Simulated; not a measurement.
# NiS in P6_3mc, not its usual structure: which magnetic order is lowest

Wanted: the moments of NiS in P6_3mc, not its usual structure and the energy of each order that was tried.

Calculated with an electronic-structure code; PBE; plane-wave spin-polarised DFT, collinear, default PAW files, self-consistent single point.

In doubt: warnings of the run leave room for a lower electronic state (step 5), so energies may not be the lowest and differences between runs may mislead.

## Step 1: The structure

Symmetry: P6_3mc, No. 186, hexagonal system. Conventional cell: a = 3.446 Å, b = 3.446 Å, c = 5.405 Å, α = 90.00°, β = 90.00°, γ = 120.00°. Ni has 6 S at 2.33 to 2.48 Å nearest. Nearest to S lie 6 Ni at 2.33 to 2.48 Å. Farther neighbours and most contacts between anions are not listed.

Coordinates:

```cif
data_structure
_symmetry_space_group_name_H-M 'P 1'
_symmetry_Int_Tables_number 1
_cell_length_a 3.4456
_cell_length_b 3.4456
_cell_length_c 5.4050
_cell_angle_alpha 90.000
_cell_angle_beta 90.000
_cell_angle_gamma 120.000
_cell_volume 55.57
loop_
_atom_site_label
_atom_site_type_symbol
_atom_site_fract_x
_atom_site_fract_y
_atom_site_fract_z
_atom_site_occupancy
Ni1 Ni 0.00000 0.00000 0.00000 1
Ni2 Ni 0.00000 0.00000 0.50000 1
S3 S 0.33333 0.66667 0.27500 1
S4 S 0.66667 0.33333 0.77500 1
```

## Step 2: Start 1: ferro ++

A self-consistent run from these starting moments shows which magnetic state they lead to.

All moments start parallel, the simplest order.

File input.yaml:

```yaml
crystal:
  lattice:
    - [3.4456, 0.0, 0.0]
    - [-1.7228, 2.9839771313, 0.0]
    - [0.0, 0.0, 5.405]
  atoms:
    - { symbol: Ni, position: [0.0, 0.0, 0.0], spin: 2.0 }
    - { symbol: Ni, position: [0.0, 0.0, 0.5], spin: 2.0 }
    - { symbol: S, position: [0.3333333333, 0.6666666667, 0.275] }
    - { symbol: S, position: [0.6666666667, 0.3333333333, 0.775] }
magnetization:
  spin_polarized: true
kpoints:
  mp_grid: { grid: [8, 8, 4] }
hamiltonian:
  xc: pbe
scf:
  occupations: { method: fermi_dirac, width: 0.05 }
  lower_state_search: "off"
checkpoint:
  write: ground.run
  compress: false
  write_wavefunctions: false
  write_every: 100000
```

Launch:

```
dft run input.yaml --threads 2 --pin off --max-ram 5120MiB --backend cpu --events-out ev --progress --plain --runs-dir out
```

Numbers of over 12 decimals in the logs are rounded to 6 here.

Output:

```text
Engine: dft, aarch64-unknown-linux-gnu
Pseudopotentials: kind: paw
Pseudopotential: Ni, paw, valence charge 18, recommended cutoff 420 eV (normal), Ni.paw
Pseudopotential: S, paw, valence charge 6, recommended cutoff 420 eV (normal), S.paw
Functional definition: PBE
  parameter kappa = 0.804
  parameter beta = 0.066725
  exchange = pbe_x(kappa = kappa, mu = beta*pi^2/3)
  correlation = pbe_c(beta = beta)
Crystal: 4 atoms, lattice volume = 55.572 Å³
Basis set: ecut = 420 eV, 1087 PW (Γ)
Bands: 32, of which v1, the nominal top of the filled ones, is band 24 counted from 1 (23 counted from 0)
Symmetry: 12 space group operations
Space group: P63mc (ITA 186), of the structure as read, at distance tolerance 3.8e-5 Å
Magnetic group: BNS 186.203 (UNI 1433), of the structure as read, at distance tolerance 3.8e-5 Å
k-points: 30 of 256 (time reversal used)
Non-local potential: Ni, projectors of the file, l = 0: 3, l = 1: 2, l = 2: 3, l = 3: 1
Non-local potential: S, projectors of the file, l = 0: 2, l = 1: 2, l = 2: 2
PAW form: soft (Blöchl's): semilocal exchange-correlation on the pseudo side does not see the compensation charge
PAW one-centre angular grid: Ni, 590 points (default); XC on 64 Gauss nodes
PAW one-centre angular grid: S, 110 points (default); XC on 64 Gauss nodes
Initial density: superposition of atomic densities (chi_scale 0.1, normalization cell)
Starting moments: Σ|m| = 4 μB on 2 of 4 sites
Initial wavefunctions: pseudopotential atomic-orbital guess
Functional: x = pbe(κ = 0.804, μ = 0.219515), c = pbe(β = 0.066725)
SCF iter   1: F=—  HF=-13484.552527 eV  |F-HF|=—  |Δ(HF+E_count)|=         —  Δρ=1.86e-1 (↑5.85e-2 ↓1.86e-1)  dr2=7.86e0  dr2_m=7.33e0  M=1.247 μB ∫|m|=1.286 μB  β_m=0.30  ethr=3.10e-3  ⟨swp⟩=6.2  Hψ=7734  notcnv=0
preconditioner: auto → Kerker (q_TF=auto, 2.662 Å⁻¹)  [metal: Δε(μ)=0.039 eV  Ē_g=10.085 eV  σ=0.050 eV  W_gap=0.19  n_scr=22 (ndim 8)  ℏωp=28.2 eV  f_vac=0.000  D(μ)=2.37/eV (n_scr^D=22)]
spin=Collinear: Kerker preconditioning applied to the charge; magnetization (m = ρ↑ − ρ↓) channel mixes plain (no charge-response kernel on spin).
SCF iter   2: F=—  HF=-13483.905696 eV  |F-HF|=—  |Δ(HF+E_count)|=   6.47e-1  Δρ=9.97e-2 (↑9.97e-2 ↓7.28e-2)  dr2=5.29e-1  dr2_m=3.58e0  M=2.140 μB ∫|m|=2.177 μB  β_m=0.30  ethr=3.10e-3  ⟨swp⟩=3.5  Hψ=4355  notcnv=0  defer=109
Mixer restart at iter 2: flushing history
spin-set hold released at iteration 2 (the charge has settled, or the pull on large starting moments outlasts its swing): the magnetisation degrees of freedom join the quasi-Newton model from the next iteration; the mixer history was flushed
SCF iter   3: F=—  HF=-13484.077967 eV  |F-HF|=—  |Δ(HF+E_count)|=   1.72e-1  Δρ=9.85e-2 (↑6.79e-2 ↓9.85e-2)  dr2=6.71e-1  dr2_m=3.46e0  M=1.598 μB ∫|m|=1.639 μB  β_m=0.65  ethr=1.10e-3  ⟨swp⟩=2.4  Hψ=3651  notcnv=0  defer=111
SCF iter   4: F=—  HF=-13484.404711 eV  |F-HF|=—  |Δ(HF+E_count)|=   3.27e-1  Δρ=5.39e-2 (↑5.39e-2 ↓2.89e-2)  dr2=2.61e-1  dr2_m=8.26e-1  M=1.405 μB ∫|m|=1.437 μB  β_m=0.82  ethr=1.10e-3  ⟨swp⟩=2.5  Hψ=2928  notcnv=0  defer=111
SCF iter   5: F=—  HF=-13484.556025 eV  |F-HF|=—  |Δ(HF+E_count)|=   1.51e-1  Δρ=1.34e-2 (↑1.34e-2 ↓8.43e-3)  dr2=1.20e-1  dr2_m=2.06e-2  M=0.548 μB ∫|m|=0.563 μB  β_m=0.91  ethr=5.44e-4  ⟨swp⟩=2.6  Hψ=3655  notcnv=0  defer=110
SCF iter   6: F=—  HF=-13484.583203 eV  |F-HF|=—  |Δ(HF+E_count)|=   2.72e-2  Δρ=5.44e-3 (↑5.44e-3 ↓2.69e-3)  dr2=1.25e-2  dr2_m=4.04e-3  M=0.147 μB ∫|m|=0.156 μB  β_m=0.88  ethr=2.50e-4  ⟨swp⟩=2.5  Hψ=2815  notcnv=0  defer=110
SCF iter   7: F=—  HF=-13484.585193 eV  |F-HF|=—  |Δ(HF+E_count)|=   1.99e-3  Δρ=3.23e-3 (↑3.23e-3 ↓2.85e-3)  dr2=1.16e-2  dr2_m=2.61e-4  M=0.023 μB ∫|m|=0.028 μB  β_m=0.94  ethr=2.61e-5  ⟨swp⟩=2.1  Hψ=3645  notcnv=0  defer=110
SCF iter   8: F=—  HF=-13484.584501 eV  |F-HF|=—  |Δ(HF+E_count)|=   6.92e-4  Δρ=2.72e-3 (↑5.87e-4 ↓2.72e-3)  dr2=3.08e-3  dr2_m=8.36e-4  M=0.053 μB ∫|m|=0.055 μB  β_m=0.88  ethr=2.42e-5  ⟨swp⟩=1.3  Hψ=2139  notcnv=0  defer=106
SCF iter   9: F=—  HF=-13484.584264 eV  |F-HF|=—  |Δ(HF+E_count)|=   2.37e-4  Δρ=1.17e-3 (↑1.02e-3 ↓1.17e-3)  dr2=2.86e-5  dr2_m=6.03e-4  M=0.039 μB ∫|m|=0.041 μB  β_m=0.94  ethr=6.43e-6  ⟨swp⟩=2.2  Hψ=2318  notcnv=0  defer=106
SCF iter  10: F=—  HF=-13484.584494 eV  |F-HF|=—  |Δ(HF+E_count)|=   2.30e-4  Δρ=2.27e-4 (↑2.27e-4 ↓1.52e-4)  dr2=7.96e-5  dr2_m=1.65e-6  M=0.002 μB ∫|m|=0.002 μB  β_m=0.97  ethr=5.97e-8  ⟨swp⟩=2.0  Hψ=3400  notcnv=0  defer=106
SCF iter  11: F=—  HF=-13484.584491 eV  |F-HF|=—  |Δ(HF+E_count)|=   3.76e-6  Δρ=7.90e-5 (↑7.90e-5 ↓3.59e-5)  dr2=5.92e-6  dr2_m=3.64e-7  M=0.001 μB ∫|m|=0.001 μB  β_m=0.95  ethr=5.97e-8  ⟨swp⟩=2.2  Hψ=2536  notcnv=0  defer=106
SCF iter  12: F=—  HF=-13484.584491 eV  |F-HF|=—  |Δ(HF+E_count)|=   3.82e-7  Δρ=4.24e-5 (↑1.97e-5 ↓4.24e-5)  dr2=8.72e-7  dr2_m=3.07e-7  M=0.001 μB ∫|m|=0.001 μB  β_m=0.97  ethr=1.23e-8  ⟨swp⟩=2.0  Hψ=2639  notcnv=0  defer=106
iter 13 did not close the SCF: its close was put off for a magnetic moment that had not settled (scf_convergence_deferred on its scf_iter line)
SCF iter  13: F=-13484.584491 eV  HF=-13484.584491 eV  |F-HF|=8.15e-9  |Δ(HF+E_count)|=   2.26e-7  Δρ=6.75e-6 (↑4.30e-6 ↓6.75e-6)  dr2=2.72e-8  dr2_m=1.03e-8  M=0.000 μB ∫|m|=0.000 μB  β_m=0.99  ethr=2.08e-10  ⟨swp⟩=1.9  Hψ=5192  notcnv=0
iter 14 did not close the SCF: its close was put off for a magnetic moment that had not settled (scf_convergence_deferred on its scf_iter line)
SCF iter  14: F=-13484.584491 eV  HF=-13484.584491 eV  |F-HF|=2.07e-10  |Δ(HF+E_count)|=   2.23e-8  Δρ=1.08e-6 (↑1.08e-6 ↓5.85e-7)  dr2=4.93e-10  dr2_m=2.59e-10  M=0.000 μB ∫|m|=0.000 μB  β_m=0.99  ethr=5.67e-11  ⟨swp⟩=1.0  Hψ=4871  notcnv=0
SCF iter  15: F=-13484.584491 eV  HF=-13484.584491 eV  |F-HF|=1.38e-10  |Δ(HF+E_count)|=  5.00e-10  Δρ=4.20e-7 (↑2.38e-7 ↓4.20e-7)  dr2=1.87e-10  dr2_m=6.98e-12  M=0.000 μB ∫|m|=0.000 μB  ethr=1.03e-12  ⟨swp⟩=1.5  Hψ=4972  notcnv=0
WARN: the starting moments were not kept: the SCF closed with an absolute magnetisation of 6.3e-6 μB, where they sum to 4 μB in size (2 sites). That is at most 0.1 of that sum. Measured as dr2_m measures the in/out step, that magnetisation stands 3.7e-11 eV from none, at or under the dr2_threshold of 1.0e-7 eV: it is no larger than a step whose dr2_m would equal this threshold. The system may hold no moment; this SCF [...]
SCF 1 converged in 15 iterations: F = -13484.584491 eV  dr2 = 1.87e-10
  greatest PAW one-centre occupation: 1.001 electrons in one spin orbital (limit 2), on the Ni atom at site 1 (counted from 0), in its partial waves of l = 1
SCF converged after 15 iterations
Magnetization: 0.0000 μB (24.0000 up, 24.0000 down)
Absolute magnetization: 0.0000 μB (∫|ρ↑−ρ↓|, with the PAW one-centre terms)
Spin contamination: 0.0000 ħ² per cell (⟨S²⟩ above its minimum at these occupations)
Per-site moments (μB) at R_I (Å): [(2.447864026403434e-6, 0.961784), (2.447864026388992e-6, 0.961784), (3.846778044128946e-7, 0.961784), (3.8467780426954293e-7, 0.961784)]
Free energy (F): -13484.584491 eV
Harris-Foulkes:  -13484.584491 eV  (|F-HF|=1.38e-10)
Internal energy: -13484.561966 eV  (E = F + TS)
E sigma→0 (E₀):  -13484.573228 eV
Entropy (-TS):   -0.022526 eV (-5.631 meV/atom)
Fermi energy:    12.542714 eV
--- Per-component energies (eV) ---
  E_band       = -713.283822
  E_kinetic    = 777.915486
  E_local      = -9051.034979  (includes V_loc(G=0)·N_el)
  E_nonlocal   = 1341.348457
  E_hartree    = 3844.112983
  E_xc         = -361.861110
  E_vxc        = -391.188698  (∫ρ·V_xc dr)
  E_paw        = -4470.013866  (= ΣΔE_a)
  E_vpaw       = -1078.549500  (= ΣTr[D̂ρ^β])
  E_aug_tail   = 0.000975  (compensation charges beyond the density's cutoff)
  E_ewald      = -5565.029911
  E_smearing   = -0.022526  (= −TS)
  E_closure    = -0.000000  (closes the sum)
  Σ components = -13484.584491   (vs F -13484.584491, Δ=0.00e0)
```

Wall time 6.6 s (2 threads of Arm Neoverse V2, shared host); peak memory 0.32 GiB.

Reading the cycles: dr2 is the Hartree energy of the density residual (eV), the measure of convergence; HF is the Harris–Foulkes estimate of the energy, which meets the free energy F at convergence.

The site moment vanishes on all atoms.

The run ends non-magnetic by the rule used here (no moment over 0.15 μB; the largest is 0.000).

## Step 3: Order 2, typed as antiferro +−

Opposed moments come next; the k mesh has the same density, so that energies compare.

Edit input.yaml of step 2 so:

```diff
@@ -7,3 +7,3 @@
     - { symbol: Ni, position: [0.0, 0.0, 0.0], spin: 2.0 }
-    - { symbol: Ni, position: [0.0, 0.0, 0.5], spin: 2.0 }
+    - { symbol: Ni, position: [0.0, 0.0, 0.5], spin: -2.0 }
     - { symbol: S, position: [0.3333333333, 0.6666666667, 0.275] }
```

Output:

```text
[...]
Crystal: 4 atoms, lattice volume = 55.572 Å³
Basis set: ecut = 420 eV, 1087 PW (Γ)
Bands: 32, of which v1, the nominal top of the filled ones, is band 24 counted from 1 (23 counted from 0)
Symmetry: 6 space group operations
[...]
k-points: 35 of 256 (time reversal used)
[...]
Starting moments: Σ|m| = 4 μB on 2 of 4 sites
Starting magnetic order: altermagnet, g-wave, bulk spin-momentum locking; spin-degenerate planes through Γ normal to [0 0 1], [1 -1 0], [1 2 0], [2 1 0] of the run's lattice
[...]
SCF iter   1: F=—  HF=-13484.653568 eV  |F-HF|=—  |Δ(HF+E_count)|=         —  Δρ=1.28e-1 (↑1.28e-1 ↓1.28e-1)  dr2=7.07e0  dr2_m=6.19e0  M=-0.000 μB ∫|m|=1.523 μB  β_m=0.30  ethr=3.10e-3  ⟨swp⟩=5.0  Hψ=8683  notcnv=0  defer=1
[...]
SCF iter  18: F=-13484.585487 eV  HF=-13484.585487 eV  |F-HF|=1.13e-9  |Δ(HF+E_count)|=   2.94e-9  Δρ=1.24e-6 (↑7.21e-7 ↓1.24e-6)  dr2=1.11e-9  dr2_m=1.95e-10  M=-0.000 μB ∫|m|=0.783 μB  ethr=1.47e-10  ⟨swp⟩=1.0  Hψ=4638  notcnv=0
SCF 1 converged in 18 iterations: F = -13484.585487 eV  dr2 = 1.11e-9
[...]
SCF converged after 18 iterations
an eigenvalue changed by more than its tolerance at an iteration that met the thresholds in force, so the SCF went on 1 time: the last check found none over its tolerance
Magnetization: -0.0000 μB (24.0000 up, 24.0000 down)
Absolute magnetization: 0.7838 μB (∫|ρ↑−ρ↓|, with the PAW one-centre terms)
[...]
Per-site moments (μB) at R_I (Å): [(0.326509, 0.961784), (-0.326519, 0.961784), (-0.012110, 0.961784), (0.012110, 0.961784)]
Free energy (F): -13484.585487 eV
[...]
Internal energy: -13484.563759 eV  (E = F + TS)
E sigma→0 (E₀):  -13484.574623 eV
Entropy (-TS):   -0.021729 eV (-5.432 meV/atom)
Fermi energy:    12.523829 eV
[...]
```

Wall time 9.8 s (2 threads); peak memory 0.34 GiB; 19 s of CPU time.

Site moment by atom:

```csv
atom,site moment (μB)
Ni1,0.327
Ni2,-0.327
S3,-0.012
S4,0.012
```

The run ends antiferromagnetic, with moments up to 0.327 μB, 0.249 meV an atom below the first run in free energy.

## Step 4: Start 3: antiferro q=(0,1/2,0) +−−+

Wavevectors q are in fractions of the reciprocal vectors of the first cell as typed.

The cell is doubled to 8 atoms to hold this order.

input.yaml, the sections that differ from step 3:

```yaml
crystal:
  lattice:
    - [3.4456, 0.0, 0.0]
    - [-3.4456, 5.9679542626, 0.0]
    - [0.0, 0.0, 5.405]
  atoms:
    - { symbol: Ni, position: [0.0, 0.0, 0.0], spin: 2.0 }
    - { symbol: Ni, position: [0.0, 0.5, 0.0], spin: -2.0 }
    - { symbol: Ni, position: [0.0, 0.0, 0.5], spin: -2.0 }
    - { symbol: Ni, position: [0.0, 0.5, 0.5], spin: 2.0 }
    - { symbol: S, position: [0.3333333333, 0.3333333334, 0.275] }
    - { symbol: S, position: [0.3333333333, 0.8333333333, 0.275] }
    - { symbol: S, position: [0.6666666667, 0.1666666666, 0.775] }
    - { symbol: S, position: [0.6666666667, 0.6666666666, 0.775] }
kpoints:
  mp_grid: { grid: [8, 4, 4] }
# magnetization, hamiltonian, scf, checkpoint: as in step 3
```

Output:

```text
[...]
Crystal: 8 atoms, lattice volume = 111.144 Å³
Basis set: ecut = 420 eV, 2183 PW (Γ)
Bands: 63, of which v1, the nominal top of the filled ones, is band 48 counted from 1 (47 counted from 0)
Symmetry: 4 space group operations
[...]
k-points: 39 of 128 (time reversal used)
[...]
Starting moments: Σ|m| = 8 μB on 4 of 8 sites
[...]
Free energy (F): -26969.168983 eV
[...]
Internal energy: -26969.123931 eV  (E = F + TS)
E sigma→0 (E₀):  -26969.146457 eV
Entropy (-TS):   -0.045051 eV (-5.631 meV/atom)
Fermi energy:    12.542720 eV
[...]
[key lines of the parts left out:]
SCF converged after 19 iterations
Magnetization: 0.0000 μB (48.0000 up, 48.0000 down)
```

It took 47 s on 2 threads; peak memory 0.6 GiB; 92 s of CPU time.

The site moment vanishes on all atoms.

The run ends non-magnetic by the rule used here (no moment over 0.15 μB; the largest is 0.000).

## Step 5: Run 4 (antiferro q=(0,0,1/2) +−+−)

A self-consistent run from these starting moments shows which magnetic state they lead to.

The cell is doubled to 8 atoms to hold this order.

This run holds the same structure in another cell (b 6.891 → 3.446 Å, c 5.405 → 10.810 Å).

input.yaml, the sections that differ from step 4:

```yaml
crystal:
  lattice:
    - [3.4456, 0.0, 0.0]
    - [-1.7228, 2.9839771313, 0.0]
    - [0.0, 0.0, 10.81]
  atoms:
    - { symbol: Ni, position: [0.0, 0.0, 0.0], spin: 2.0 }
    - { symbol: Ni, position: [0.0, 0.0, 0.5], spin: -2.0 }
    - { symbol: Ni, position: [0.0, 0.0, 0.25], spin: 2.0 }
    - { symbol: Ni, position: [0.0, 0.0, 0.75], spin: -2.0 }
    - { symbol: S, position: [0.3333333333, 0.6666666667, 0.1375] }
    - { symbol: S, position: [0.3333333333, 0.6666666667, 0.6375] }
    - { symbol: S, position: [0.6666666667, 0.3333333333, 0.3875] }
    - { symbol: S, position: [0.6666666667, 0.3333333333, 0.8875] }
kpoints:
  mp_grid: { grid: [8, 8, 2] }
# magnetization, hamiltonian, scf, checkpoint: as in step 4
```

Output:

```text
[...]
Crystal: 8 atoms, lattice volume = 111.144 Å³
Basis set: ecut = 420 eV, 2149 PW (Γ)
Bands: 63, of which v1, the nominal top of the filled ones, is band 48 counted from 1 (47 counted from 0)
[... 1 set-up line as in the run before ...]
[...]
k-points: 20 of 128 (time reversal used)
[...]
Starting moments: Σ|m| = 8 μB on 4 of 8 sites
[...]
Free energy (F): -26969.168984 eV
[...]
Internal energy: -26969.123933 eV  (E = F + TS)
E sigma→0 (E₀):  -26969.146459 eV
Entropy (-TS):   -0.045051 eV (-5.631 meV/atom)
Fermi energy:    12.542721 eV
[...]
[key lines of the parts left out:]
SCF converged after 40 iterations
Magnetization: -0.0000 μB (48.0000 up, 48.0000 down)
```

Run time: 47 s. Hardware: 2 threads; peak memory 0.45 GiB.

The run ends non-magnetic by the rule used here (no moment over 0.15 μB; the largest is 0.000).

## Step 6: Run 5 (antiferro q=(0,1/2,1/2) +−+−)

This order needs a doubled cell of 8 atoms.

This run holds the same structure in another cell (b 3.446 → 6.891 Å, c 10.810 → 6.410 Å, α 90.0 → 57.5°, β 90.0 → 105.6°).

input.yaml, the sections that differ from step 5:

```yaml
crystal:
  lattice:
    - [3.4456, 0.0, 0.0]
    - [-3.4456, 5.9679542626, 0.0]
    - [-1.7228, 2.9839771313, 5.405]
  atoms:
    - { symbol: Ni, position: [0.0, 0.0, 0.0], spin: 2.0 }
    - { symbol: Ni, position: [0.0, 0.5, 0.0], spin: -2.0 }
    - { symbol: Ni, position: [0.0, 0.75, 0.5], spin: 2.0 }
    - { symbol: Ni, position: [0.0, 0.25, 0.5], spin: -2.0 }
    - { symbol: S, position: [0.3333333333, 0.1958333333, 0.275] }
    - { symbol: S, position: [0.3333333333, 0.6958333334, 0.275] }
    - { symbol: S, position: [0.6666666667, 0.7791666666, 0.775] }
    - { symbol: S, position: [0.6666666667, 0.2791666666, 0.775] }
kpoints:
  mp_grid: { grid: [8, 8, 8] }
# magnetization, hamiltonian, scf, checkpoint: as in step 5
```

Output:

```text
[... 9 set-up lines as in the run before ...]
Crystal: 8 atoms, lattice volume = 111.144 Å³
Basis set: ecut = 420 eV, 2171 PW (Γ)
[...]
SCF iter  31: F=-26969.169561 eV  HF=-26969.169561 eV  |F-HF|=8.57e-9  |Δ(HF+E_count)|=   1.87e-8  Δρ=2.86e-6 (↑1.69e-6 ↓2.86e-6)  dr2=9.18e-9  dr2_m=2.79e-9  M=-0.000 μB ∫|m|=0.003 μB  β_m=0.99  ethr=6.30e-12  ⟨swp⟩=1.0  Hψ=52367  notcnv=0
iter 32 did not close the SCF: its close was put off for a magnetic moment that had not settled (scf_convergence_deferred on its scf_iter line)
SCF iter  32: F=-26969.169561 eV  HF=-26969.169561 eV  |F-HF|=1.35e-9  |Δ(HF+E_count)|=   1.58e-8  Δρ=1.06e-6 (↑1.06e-6 ↓6.60e-7)  dr2=1.43e-9  dr2_m=3.96e-10  M=-0.000 μB ∫|m|=0.001 μB  β_m=1.00  ethr=6.30e-12  ⟨swp⟩=1.0  Hψ=56079  notcnv=0
Error: SIGTERM received: cancelled by the caller after 32 completed SCF iterations
```

Wall time 4.8 min (2 threads); peak memory 1.4 GiB.

Residual by cycle:

cycle, log10 residual and a bar from the least value:
```
        1        1.2 ##############################
        4       -0.5 #########################
        7        0.4 ############################
        9       -0.3 ##########################
       12       -2.4 ###################
       15       -4.2 ##############
       18       -5.7 #########
       21       -7.4 ####
       24       -6.8 ######
       26       -7.5 ####
       29       -7.9 ###
       32       -8.8
```

The run was cut off at its time limit.

After 32 cycles the residual stands at 1.4e-9.

The program's message: “Error: SIGTERM received: cancelled by the caller after 32 completed SCF iterations”

## Step 7: The states side by side

Lowest of the starts tried; no proof of the ground state; «order kept» is no where a typed moment turned over or fell under 0.15 μB. Ranking, by row:

```csv
typed order,final state,order kept,energy over the lowest (meV an atom),energy (meV a magnetic atom),largest moment (μB),net moment (μB a cell),atoms
antiferro +-,antiferromagnetic,yes,0,0,0.327,0,4
"antiferro q=(0,0,1/2) +-+-",non-magnetic,no,0.249,0.498,0,0,8
"antiferro q=(0,1/2,0) +--+",non-magnetic,no,0.249,0.498,0,0,8
ferro ++,non-magnetic,no,0.249,0.498,0,0,4
```

## Step 8: What came out

* lowest state found: antiferromagnetic (typed antiferro +−)
* largest site moment in that state: 0.327 μB
* net moment a cell in that state: 0 μB
* next state: non-magnetic, 0.498 meV a magnetic atom higher

**Reading.** Of the runs that finished, the antiferromagnetic state from the start «antiferro +−» lies lowest, with moments up to 0.327 μB, 0.50 meV a magnetic atom below the next, a non-magnetic state. That difference is the free energy gained by forming the moments at this smearing; at zero width it is larger. 3 of 4 starts lost or turned typed moments, so their energies belong to the state reached, not the one typed. Not in the ranking, since the run did not finish: «antiferro q=(0,1/2,1/2) +−+−». These are free energies at a smearing of 0.05 eV; extrapolated to zero width the step to the next state is 0.697 meV a magnetic atom.

**Limits.** Only free energies at a smearing of 0.05 eV are compared; with states at the Fermi level the differences shift at zero width. Only 2 distinct end states were reached, which is no proof of the ground state: further patterns and wavevectors are not in the ranking. The cell is a database entry; whether it is the phase that this substance takes at low temperature was not checked, so the results belong to this structure alone. The program's own search for lower states was off in the run that this rests on. This state has no gap, for one spin at least. Whether the real crystal is a metal was not checked: correlation or a distortion that this level or cell lacks can open a gap in such compounds.

[Logs and program files are shortened in this print: banners, set-up blocks, solver, clock and traceback lines can be left out without a mark of their own.]

[Logs are printed without paths, hosts, clocks, repeated set-up lines and the standing remarks that a program may print on its own settings, such as how far it seeks lower states.]

[Hosts, paths, dates, database ids (printed as entryN), source tags and the programs' standing remarks are cut or masked in the printed files.]

[Where a cell is said to come from a database of computed structures, the database is the Materials Project.]
